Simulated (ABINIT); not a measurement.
# CuCl (R3m): G0W0 with ABINIT, start to end, part 2 of 3

How does a plane-wave GW calculation on CuCl (R3m) run from the first input to the gap?

ABINIT 10.8.3; LDA and many-body steps on it, plane waves. Known limits of the many-body steps: not at the basis limit; d shell near the gap, gap tends to lie low; coarse k mesh.

So far. Step 2 (Ground state): The gap is direct, at Γ.

In doubt: a PseudoDojo file used here is known to give poor structures and forces, which bears on pressures, cells, forces and phonons.

## Step 3: Bands along the symmetry lines

Level of this step: DFT, LDA, plane waves, norm-conserving pseudopotentials (ABINIT).

Levels along a band path, at the cheap level, show where the edges lie and whether the meshes to come will hold them.

File run.abi:

```
acell 3*1.0 Angstrom
rprim 
  1.917158992637 1.106872260478 3.068559507900
  -1.917158992637 1.106872260478 3.068559507900
  -0.000000000000 -2.213744520957 3.068559507900
ntypat 2
znucl 29 17
natom 2
typat 1 2
xred 
  0.987294000000 0.987294000000 0.987294000000
  0.245706000000 0.245706000000 0.245706000000
pp_dirpath "pseudos"
pseudos "Cu.upf, Cl.upf"
ecut 38
iscf -2
irdden 1
kptopt 0
nkpt 59
kpt 
  0.00000000 0.00000000 0.00000000
  0.06250000 0.06250000 0.06250000
  0.12500000 0.12500000 0.12500000
  0.18750000 0.18750000 0.18750000
  0.25000000 0.25000000 0.25000000
  0.31250000 0.31250000 0.31250000
  0.37500000 0.37500000 0.37500000
  0.43750000 0.43750000 0.43750000
  0.50000000 0.50000000 0.50000000
  0.53082379 0.46917621 0.50000000
  0.56164757 0.43835243 0.50000000
  0.59247136 0.40752864 0.50000000
  0.62329514 0.37670486 0.50000000
  0.65411893 0.34588107 0.50000000
  0.68494272 0.31505728 0.50000000
  0.71576650 0.28423350 0.50000000
  0.74659029 0.25340971 0.50000000
  0.50000000 -0.25340971 0.25340971
  0.50000000 -0.22173350 0.22173350
  0.50000000 -0.19005728 0.19005728
  0.50000000 -0.15838107 0.15838107
  0.50000000 -0.12670486 0.12670486
  0.50000000 -0.09502864 0.09502864
  0.50000000 -0.06335243 0.06335243
  0.50000000 -0.03167621 0.03167621
  0.50000000 0.00000000 0.00000000
  0.43750000 0.00000000 0.00000000
  0.37500000 0.00000000 0.00000000
  0.31250000 0.00000000 0.00000000
  0.25000000 0.00000000 0.00000000
  0.18750000 0.00000000 0.00000000
  0.12500000 0.00000000 0.00000000
  0.06250000 0.00000000 0.00000000
  0.00000000 0.00000000 0.00000000
  0.04708811 -0.04708811 0.00000000
  0.09417621 -0.09417621 0.00000000
  0.14126432 -0.14126432 0.00000000
  0.18835242 -0.18835242 0.00000000
  0.23544053 -0.23544053 0.00000000
  0.28252864 -0.28252864 0.00000000
  0.32961674 -0.32961674 0.00000000
  0.37670485 -0.37670485 0.00000000
  0.62329515 0.00000000 0.37670485
  0.60788326 0.00000000 0.39211674
  0.59247136 0.00000000 0.40752864
  0.57705947 0.00000000 0.42294053
  0.56164758 0.00000000 0.43835242
  0.54623568 0.00000000 0.45376432
  0.53082379 0.00000000 0.46917621
  0.51541189 0.00000000 0.48458811
  0.50000000 0.00000000 0.50000000
  0.43750000 0.00000000 0.43750000
  0.37500000 0.00000000 0.37500000
  0.31250000 0.00000000 0.31250000
  0.25000000 0.00000000 0.25000000
  0.18750000 0.00000000 0.18750000
  0.12500000 0.00000000 0.12500000
  0.06250000 0.00000000 0.06250000
  0.00000000 0.00000000 0.00000000
istwfk *1
nband 20
nbdbuf 2
tolwfr 1e-08
nstep 40
prtwf 0
prtvol 0
indata_prefix "in"
outdata_prefix "out"
tmpdata_prefix "tmp"
```

On the command line:

```console
$ OMP_NUM_THREADS=1 mpirun -n 8 abinit run.abi > log
```

Numbers of over 12 decimals in the logs are rounded to 6 here.

Output:

```text
.Version 10.8.3 of ABINIT. v10.8.2 released Aug 2026.

 Symmetries : space group R3 m (#160); Bravais hR (rhombohedral)
[... echo of the input left out ...]
== DATASET  1 ==================================================================
-   mpi_nproc: 8, omp_nthreads: 1 (-1 if OMP is not activated)

--- !DatasetInfo
iteration_state: {dtset: 1, }
dimensions: {natom: 2, nkpt: 59, mband: 20, nsppol: 1, nspinor: 1, nspden: 1, mpw: 2970, }
cutoff_energies: {ecut:  38.0, pawecutdg:  -1.0, }
electrons: {nelect:   2.60000000E+01, charge:   0.00000000E+00, occopt:   1.00000000E+00, tsmear:   1.00000000E-02, }

 Real(R)+Recip(G) space primitive vectors, cartesian coordinates (Bohr,Bohr^-1):
 R(1)=  3.6229054  2.0916854  5.7987371  G(1)=  0.1380108  0.0796806  0.0574838
 R(2)= -3.6229054  2.0916854  5.7987371  G(2)= -0.1380108  0.0796806  0.0574838
 R(3)=  0.0000000 -4.1833709  5.7987371  G(3)=  0.0000000 -0.1593611  0.0574838
 Unit cell volume ucvol=  2.6365623E+02 bohr^3
 Angles (23,13,12)=  6.08862747E+01  6.08862747E+01  6.08862747E+01 degrees

 getcut: wavevector=  0.0000  0.0000  0.0000  ngfft=  40  40  40
         ecut(hartree)=     38.000   => boxcut(ratio)=   2.01632

--- Pseudopotential description ------------------------------------------------
- Cu Generated using ONCVPSP code by D. R. Hamann
- 29.00000  19.00000  180309                  znucl, zion, pspdat
12 -1012 2 -1 1456                            pspcod,pspxc,lmax,lloc,mmax
     nproj     2     2     2
  pspatm : epsatm=   21.75811831
         --- l  ekb(1:nproj) -->
             0    4.991760   -0.405763
             1   -3.530089   -0.777937
             2   -6.934749   -2.529723
 pspatm: atomic psp has been read  and splines computed

- Cl Generated using ONCVPSP code by D. R. Hamann
- 17.00000   7.00000  180309                  znucl, zion, pspdat
12 -1012 2 -1 1016                            pspcod,pspxc,lmax,lloc,mmax
     nproj     2     2     2
  pspatm : epsatm=    8.88507506
         --- l  ekb(1:nproj) -->
[...]
pspatm: atomic psp has been read  and splines computed

--------------------------------------------------------------------------------

================================================================================
 prteigrs : about to open file out_EIG
 Non-SCF case, kpt    1 (  0.00000  0.00000  0.00000), residuals and eigenvalues=
  7.84E-09  2.80E-09  7.05E-09  2.62E-09  6.86E-09  3.56E-09  1.00E-08  3.27E-09
  2.08E-09  2.71E-09  8.38E-09  4.84E-09  4.04E-09  8.70E-09  2.16E-09  3.23E-09
  2.78E-09  7.61E-09  1.71E-06  4.39E-09
 -3.9035E+00 -2.3549E+00 -2.3549E+00 -2.3543E+00 -4.6803E-01 -3.0100E-02
 -3.0100E-02 -2.0949E-02  9.4788E-02  9.4788E-02  1.4990E-01  1.5429E-01
  1.5429E-01  1.6882E-01  3.9183E-01  3.9183E-01  4.0356E-01  5.7511E-01
  5.7511E-01  6.1255E-01
 Non-SCF case, kpt    2 (  0.06250  0.06250  0.06250), residuals and eigenvalues=
[...]
5.6834E-01  6.2142E-01
 Non-SCF case, kpt    3 (  0.12500  0.12500  0.12500), residuals and eigenvalues=
[...]
7.97E-09  6.97E-09  3.02E-07  9.28E-06
[...]
5.5546E-01  6.2901E-01
[...]
Non-SCF case, kpt   58 (  0.06250  0.00000  0.06250), residuals and eigenvalues=
[...]
5.7631E-01  6.2483E-01
 Non-SCF case, kpt   59 (  0.00000  0.00000  0.00000), residuals and eigenvalues=
[...]
-3.0100E-02 -2.0949E-02  9.4788E-02  9.4788E-02  1.4990E-01  1.5429E-01
  1.5429E-01  1.6882E-01  3.9183E-01  3.9183E-01  4.0356E-01  5.7511E-01
  5.7511E-01  6.1255E-01

--- !ResultsGS
iteration_state: {dtset: 1, }
comment   : Summary of ground state results
lattice_vectors:
- [  3.6229054,   2.0916854,   5.7987371, ]
- [ -3.6229054,   2.0916854,   5.7987371, ]
- [ -0.0000000,  -4.1833709,   5.7987371, ]
lattice_lengths: [   7.15024,    7.15024,    7.15024, ]
lattice_angles: [ 60.886,  60.886,  60.886, ] # degrees, (23, 13, 12)
lattice_volume:   2.6365623E+02
convergence: {deltae:  0.000E+00, res2:  0.000E+00, residm:  9.995E-09, diffor:  0.000E+00, }
etotal    :  -2.05884412E+02
entropy   :   0.00000000E+00
fermie    :   1.54294507E-01
cartesian_stress_tensor: null
pressure_GPa: null
xred      :
- [  9.8729E-01,   9.8729E-01,   9.8729E-01, Cu]
- [  2.4571E-01,   2.4571E-01,   2.4571E-01, Cl]
cartesian_forces: null
force_length_stats: {min: null, max: null, mean: null, }

 Integrated electronic density in atomic spheres:
 ------------------------------------------------
 Atom  Sphere_radius  Integrated_density
[...]
================================================================================

 ----iterations are completed or convergence reached----

 Mean square residual over all n,k,spin=   50.754E-10; max=  99.951E-10
 reduced coordinates (array xred) for    2 atoms
       0.987294000000      0.987294000000      0.987294000000
       0.245706000000      0.245706000000      0.245706000000

 cartesian coordinates (angstrom) at end:
[...]
length scales=  1.889726125908  1.889726125908  1.889726125908 bohr
              =  1.000000000000  1.000000000000  1.000000000000 angstroms
 prteigrs : about to open file out_EIG
 Eigenvalues (hartree) for nkpt=  59  k points:
 kpt#   1, nband= 20, wtk=  1.00000, kpt=  0.0000  0.0000  0.0000 (reduced coord)
[...]
kpt#   2, nband= 20, wtk=  1.00000, kpt=  0.0625  0.0625  0.0625 (reduced coord)
[...]
kpt#   3, nband= 20, wtk=  1.00000, kpt=  0.1250  0.1250  0.1250 (reduced coord)
[...]
kpt#  58, nband= 20, wtk=  1.00000, kpt=  0.0625  0.0000  0.0625 (reduced coord)
[...]
0.40480    0.55677    0.57631    0.62483
 kpt#  59, nband= 20, wtk=  1.00000, kpt=  0.0000  0.0000  0.0000 (reduced coord)
  -3.90346   -2.35487   -2.35487   -2.35434   -0.46803   -0.03010   -0.03010   -0.02095
   0.09479    0.09479    0.14990    0.15429    0.15429    0.16882    0.39183    0.39183
   0.40356    0.57511    0.57511    0.61255

== END DATASET(S) ==============================================================
================================================================================

 -outvars: echo values of variables after computation  --------
            nband          20
             nkpt          59
          spgroup         160
 [... the other variables as echoed above ...]

 Calculation completed.
```

The job ended after 18 s (8 MPI ranks of Arm Neoverse N1, shared host; peak memory 0.52 GiB).

This step gave:

| Quantity | Value |
| --- | --- |
| gap | 0.3954 eV |
| k of the valence top | 0, 0, 0 |
| k of the conduction bottom | 0, 0, 0 |
| least direct gap | 0.3954 eV |

The gap is 0.395 eV, as in the run before at this level.

Electronic bands along the path, in eV, zero at the top of the highest filled band:

```tsv
point	band 10	band 11	band 12	band 13	band 14	band 15	band 16	band 17
Γ	-1.62	-0.12	0.00	0.00	0.40	6.46	6.46	6.78
halfway	-1.62	-0.90	-0.25	-0.25	2.04	5.92	6.95	6.95
T	-1.53	-1.41	-0.54	-0.54	2.60	6.75	6.82	6.82
halfway	-1.57	-1.39	-0.99	-0.73	3.90	5.39	6.87	8.01
H2	-1.72	-1.44	-1.23	-0.88	4.90	5.19	7.21	7.68
jump to H0	-1.72	-1.44	-1.23	-0.88	4.90	5.19	7.21	7.68
halfway	-1.60	-1.44	-1.06	-0.75	4.11	5.53	6.91	8.18
L	-1.55	-1.49	-0.71	-0.60	2.79	6.67	6.99	7.17
halfway	-1.62	-0.96	-0.33	-0.32	2.10	5.88	7.12	7.14
Γ	-1.62	-0.12	0.00	0.00	0.40	6.46	6.46	6.78
halfway	-1.58	-1.08	-0.84	-0.32	2.94	5.85	6.62	7.44
S0	-1.55	-1.48	-1.15	-0.98	4.16	4.95	7.93	9.12
jump to S2	-1.55	-1.48	-1.15	-0.98	4.16	4.95	7.93	9.12
halfway	-1.57	-1.46	-1.17	-1.13	3.59	4.51	8.38	10.14
F	-1.50	-1.43	-1.22	-1.20	3.25	4.36	8.60	10.88
halfway	-1.52	-0.77	-0.66	-0.65	2.71	4.84	8.04	8.07
Γ	-1.62	-0.12	0.00	0.00	0.40	6.46	6.46	6.78
```

## Step 4: Empty states on the mesh, 4×4×4 mesh, 53 bands

The sums over transitions need many empty states on a uniform mesh; this step solves for them.

File run.abi:

```
acell 3*1.0 Angstrom
rprim 
  1.917158992637 1.106872260478 3.068559507900
  -1.917158992637 1.106872260478 3.068559507900
  -0.000000000000 -2.213744520957 3.068559507900
ntypat 2
znucl 29 17
natom 2
typat 1 2
xred 
  0.987294000000 0.987294000000 0.987294000000
  0.245706000000 0.245706000000 0.245706000000
pp_dirpath "pseudos"
pseudos "Cu.upf, Cl.upf"
ecut 38
ngkpt 4 4 4
nshiftk 1
shiftk 0 0 0
kptopt 1
chksymbreak 0
iscf -2
irdden 1
istwfk *1
nband 53
nbdbuf 4
tolwfr 1e-09
nstep 60
prtvol 0
indata_prefix "in"
outdata_prefix "out"
tmpdata_prefix "tmp"
```

Output:

```text
.Version 10.8.3 of ABINIT. v10.8.2 released Aug 2026.

 Symmetries : space group R3 m (#160); Bravais hR (rhombohedral)
[... echo of the input left out ...]
== DATASET  1 ==================================================================
-   mpi_nproc: 8, omp_nthreads: 1 (-1 if OMP is not activated)
-    --> not optimal distribution: autoparal keyword recommended in input file <--

--- !DatasetInfo
iteration_state: {dtset: 1, }
dimensions: {natom: 2, nkpt: 13, mband: 53, nsppol: 1, nspinor: 1, nspden: 1, mpw: 2970, }
cutoff_energies: {ecut:  38.0, pawecutdg:  -1.0, }
electrons: {nelect:   2.60000000E+01, charge:   0.00000000E+00, occopt:   1.00000000E+00, tsmear:   1.00000000E-02, }

 Real(R)+Recip(G) space primitive vectors, cartesian coordinates (Bohr,Bohr^-1):
 R(1)=  3.6229054  2.0916854  5.7987371  G(1)=  0.1380108  0.0796806  0.0574838
 R(2)= -3.6229054  2.0916854  5.7987371  G(2)= -0.1380108  0.0796806  0.0574838
 R(3)=  0.0000000 -4.1833709  5.7987371  G(3)=  0.0000000 -0.1593611  0.0574838
 Unit cell volume ucvol=  2.6365623E+02 bohr^3
 Angles (23,13,12)=  6.08862747E+01  6.08862747E+01  6.08862747E+01 degrees

 getcut: wavevector=  0.0000  0.0000  0.0000  ngfft=  40  40  40
         ecut(hartree)=     38.000   => boxcut(ratio)=   2.01632

--- Pseudopotential description ------------------------------------------------
- Cu Generated using ONCVPSP code by D. R. Hamann
- 29.00000  19.00000  180309                  znucl, zion, pspdat
12 -1012 2 -1 1456                            pspcod,pspxc,lmax,lloc,mmax
     nproj     2     2     2
  pspatm : epsatm=   21.75811831
         --- l  ekb(1:nproj) -->
             0    4.991760   -0.405763
             1   -3.530089   -0.777937
             2   -6.934749   -2.529723
 pspatm: atomic psp has been read  and splines computed

- Cl Generated using ONCVPSP code by D. R. Hamann
- 17.00000   7.00000  180309                  znucl, zion, pspdat
12 -1012 2 -1 1016                            pspcod,pspxc,lmax,lloc,mmax
     nproj     2     2     2
  pspatm : epsatm=    8.88507506
         --- l  ekb(1:nproj) -->
[...]
pspatm: atomic psp has been read  and splines computed

--------------------------------------------------------------------------------

================================================================================
 prteigrs : about to open file out_EIG
 Non-SCF case, kpt    1 (  0.00000  0.00000  0.00000), residuals and eigenvalues=
  7.49E-10  3.22E-10  3.21E-10  1.99E-10  4.07E-10  2.89E-10  8.14E-10  3.03E-10
  3.00E-10  9.41E-10  4.69E-10  1.97E-10  9.61E-10  7.68E-10  2.16E-10  3.01E-10
  4.07E-10  2.63E-10  8.50E-10  4.74E-10  4.21E-10  1.73E-10  6.56E-10  1.32E-10
[...]
5.58E-10  7.97E-09  2.43E-09  1.57E-06  5.49E-05
 -3.9035E+00 -2.3549E+00 -2.3549E+00 -2.3543E+00 -4.6803E-01 -3.0100E-02
 -3.0100E-02 -2.0949E-02  9.4788E-02  9.4788E-02  1.4990E-01  1.5429E-01
  1.5429E-01  1.6882E-01  3.9183E-01  3.9183E-01  4.0356E-01  5.7511E-01
[...]
1.6125E+00  1.6125E+00  1.7113E+00  1.7113E+00  1.7206E+00  1.7522E+00
  1.7522E+00  1.7668E+00  1.8401E+00  1.8990E+00  1.9066E+00  1.9066E+00
  1.9185E+00  1.9185E+00  1.9233E+00  1.9571E+00  1.9576E+00
 prteigrs : prtvol=0 or 1, do not print more k-points.

--- !ResultsGS
iteration_state: {dtset: 1, }
comment   : Summary of ground state results
lattice_vectors:
- [  3.6229054,   2.0916854,   5.7987371, ]
- [ -3.6229054,   2.0916854,   5.7987371, ]
- [ -0.0000000,  -4.1833709,   5.7987371, ]
lattice_lengths: [   7.15024,    7.15024,    7.15024, ]
lattice_angles: [ 60.886,  60.886,  60.886, ] # degrees, (23, 13, 12)
lattice_volume:   2.6365623E+02
convergence: {deltae:  0.000E+00, res2:  0.000E+00, residm:  9.996E-10, diffor:  0.000E+00, }
etotal    :  -2.05884412E+02
entropy   :   0.00000000E+00
fermie    :   1.54294507E-01
cartesian_stress_tensor: null
pressure_GPa: null
xred      :
- [  9.8729E-01,   9.8729E-01,   9.8729E-01, Cu]
- [  2.4571E-01,   2.4571E-01,   2.4571E-01, Cl]
cartesian_forces: null
force_length_stats: {min: null, max: null, mean: null, }

 Integrated electronic density in atomic spheres:
 ------------------------------------------------
 Atom  Sphere_radius  Integrated_density
[...]
================================================================================

 ----iterations are completed or convergence reached----

 Mean square residual over all n,k,spin=   47.600E-11; max=  99.958E-11
 reduced coordinates (array xred) for    2 atoms
       0.987294000000      0.987294000000      0.987294000000
       0.245706000000      0.245706000000      0.245706000000

 cartesian coordinates (angstrom) at end:
    1      0.000000    -9.9e-13     9.088711
    2      0.000000    -2.5e-13     2.261890
 length scales=  1.889726125908  1.889726125908  1.889726125908 bohr
              =  1.000000000000  1.000000000000  1.000000000000 angstroms
 prteigrs : about to open file out_EIG
 Eigenvalues (hartree) for nkpt=  13  k points:
 kpt#   1, nband= 53, wtk=  0.01563, kpt=  0.0000  0.0000  0.0000 (reduced coord)
[...]
1.31507    1.34529    1.34529    1.54843    1.61253    1.61253    1.71125    1.71125
   1.72057    1.75221    1.75221    1.76679    1.84006    1.89904    1.90656    1.90656
   1.91849    1.91849    1.92332    1.95711    1.95757
 prteigrs : prtvol=0 or 1, do not print more k-points.

== END DATASET(S) ==============================================================
================================================================================

 -outvars: echo values of variables after computation  --------
            nband          53
             nkpt          13
          spgroup         160
 [... the other variables as echoed above ...]

 Calculation completed.
```

Wall time 18 s (8 MPI ranks); peak memory 0.5 GiB; 2.4 min of CPU time.

This step gave:

```yaml
gap: 0.3954 eV
k_of_the_valence_top: 0, 0, 0
k_of_the_conduction_bottom: 0, 0, 0
least_direct_gap: 0.3954 eV
k_points_computed: 13
lowest_point_of_the_top_converged_band_above_the_valence_top: 45.85 eV
```

On this mesh the gap is 0.395 eV.

## Step 5: Screening, 4×4×4 mesh, 49 bands, screening to 106.1 eV

The RPA dielectric matrix is built and inverted for each q.

This step: RPA screening on LDA, plane waves, norm-conserving pseudopotentials.

run.abi, as its differences from that of step 4:

```diff
@@ -20,10 +20,11 @@
 chksymbreak 0
-iscf -2
-irdden 1
 istwfk *1
-nband 53
-nbdbuf 4
-tolwfr 1e-09
-nstep 60
-prtvol 0
+occopt 1
+irdwfk 1
+optdriver 3
+nband 49
+ecuteps 3.9
+inclvkb 2
+awtr 1
+symchi 1
 indata_prefix "in"
```

Output:

```text
.Version 10.8.3 of ABINIT. v10.8.2 released Aug 2026.

 Symmetries : space group R3 m (#160); Bravais hR (rhombohedral)
[... echo of the input left out ...]
== DATASET  1 ==================================================================
-   mpi_nproc: 8, omp_nthreads: 1 (-1 if OMP is not activated)

--- !DatasetInfo
iteration_state: {dtset: 1, }
dimensions: {natom: 2, nkpt: 13, mband: 49, nsppol: 1, nspinor: 1, nspden: 1, mpw: 2970, }
cutoff_energies: {ecut:  38.0, pawecutdg:  -1.0, }
electrons: {nelect:   2.60000000E+01, charge:   0.00000000E+00, occopt:   1.00000000E+00, tsmear:   1.00000000E-02, }

 SCREENING: Calculation of the susceptibility and dielectric matrices

 Based on a program developped by R.W. Godby, V. Olevano, G. Onida, and L. Reining.
 Incorporated in ABINIT by V. Olevano, G.-M. Rignanese, and M. Torrent.
.Using double precision arithmetic ; gwpc =  8

[... cell and pseudopotentials left out ...]
--------------------------------------------------------------------------------

 ==== K-mesh for the wavefunctions ====
 Number of points in the irreducible wedge :    13
[... list of points left out ...]
 Together with  6 symmetry operations and time-reversal symmetry
 yields    64 points in the full Brillouin Zone.

 ==== Q-mesh for the screening function ====
 Number of points in the irreducible wedge :    13
[... list of points left out ...]
 Together with  6 symmetry operations and time-reversal symmetry
 yields    64 points in the full Brillouin Zone.

 setmesh: FFT mesh size selected  =    27x   27x   27
          total number of points  =        19683

 vcoul_init : cutoff-mode = AUXILIARY_FUNCTION
 q-points for optical limit:   1
     1)      0.000010    0.000020    0.000030

- screening: taking advantage of time-reversal symmetry
- Maximum band index for partially occupied states nbvw = 13
- Remaining bands to be divided among processors   nbcw = 36
- Number of bands treated by each node ~4

 Number of electrons calculated from density =   26.0000; Expected =   26.0000
 average of density, n =  0.098613
 r_s =    1.3427
 omega_plasma =   30.2917 [eV]

 calculating chi0 at frequencies [eV] :
  1    0.000000E+00    0.000000E+00
  2    0.000000E+00    3.029167E+01

--------------------------------------------------------------------------------
  q-point number  1        q = ( 0.000000, 0.000000, 0.000000) [r.l.u.]
--------------------------------------------------------------------------------
[... chi0 elements left out ...]
 For q-point:  0.000010 0.000020 0.000030
  dielectric constant =  23.7880
  dielectric constant without local fields =  24.3308

  Average fulfillment of the sum rule on Im[epsilon] for q-point    1 :     30.26  [%]
[... wings left out ...]
  q-point number  2        q = ( 0.250000, 0.000000, 0.000000) [r.l.u.]
--------------------------------------------------------------------------------
[... chi0 elements left out ...]
  Average fulfillment of the sum rule on Im[epsilon] for q-point    2 :     40.40  [%]

 [... 11 further q-points ...]
```

Elapsed: 43 s, on 8 MPI ranks; peak memory 1.2 GiB; 5.8 min of CPU time.

This step gave:

| Property | Result |
| --- | --- |
| ε∞ with local fields, on this mesh, along the program's q direction | 23.79 |
| the same without local fields | 24.33 |
| plasma frequency | 30.29 eV |
| plane waves in the screening matrix | 113 |

Local fields lower ε∞ by 2 %. On a Γ-centred mesh this coarse the value itself is usually too large, while a short band sum pulls it down.

[end of part 2 of 3]

[Paths, hosts, dates, memory and timing lines, banners, echoed tables and standing remarks are left out of the program output.]

[Logs are printed without paths, hosts, clocks, repeated set-up lines and the standing remarks that a program may print on its own settings, such as how far it seeks lower states.]

[Runs of the session that timed out or met a known fault of the program may be left out.]

[Hosts, paths, dates, database ids (printed as entryN), source tags and the programs' standing remarks are cut or masked in the printed files.]

[G0W0 gaps are taken among the corrected bands and points alone; a level outside them can change the order at an edge.]

[Where the unnamed code stands beside ABINIT at settings called matched, ABINIT's density can come from a denser mesh and the files from another edition; pairs whose starting gaps differed by over 0.03 eV were left out, so agreement reads better than it is.]
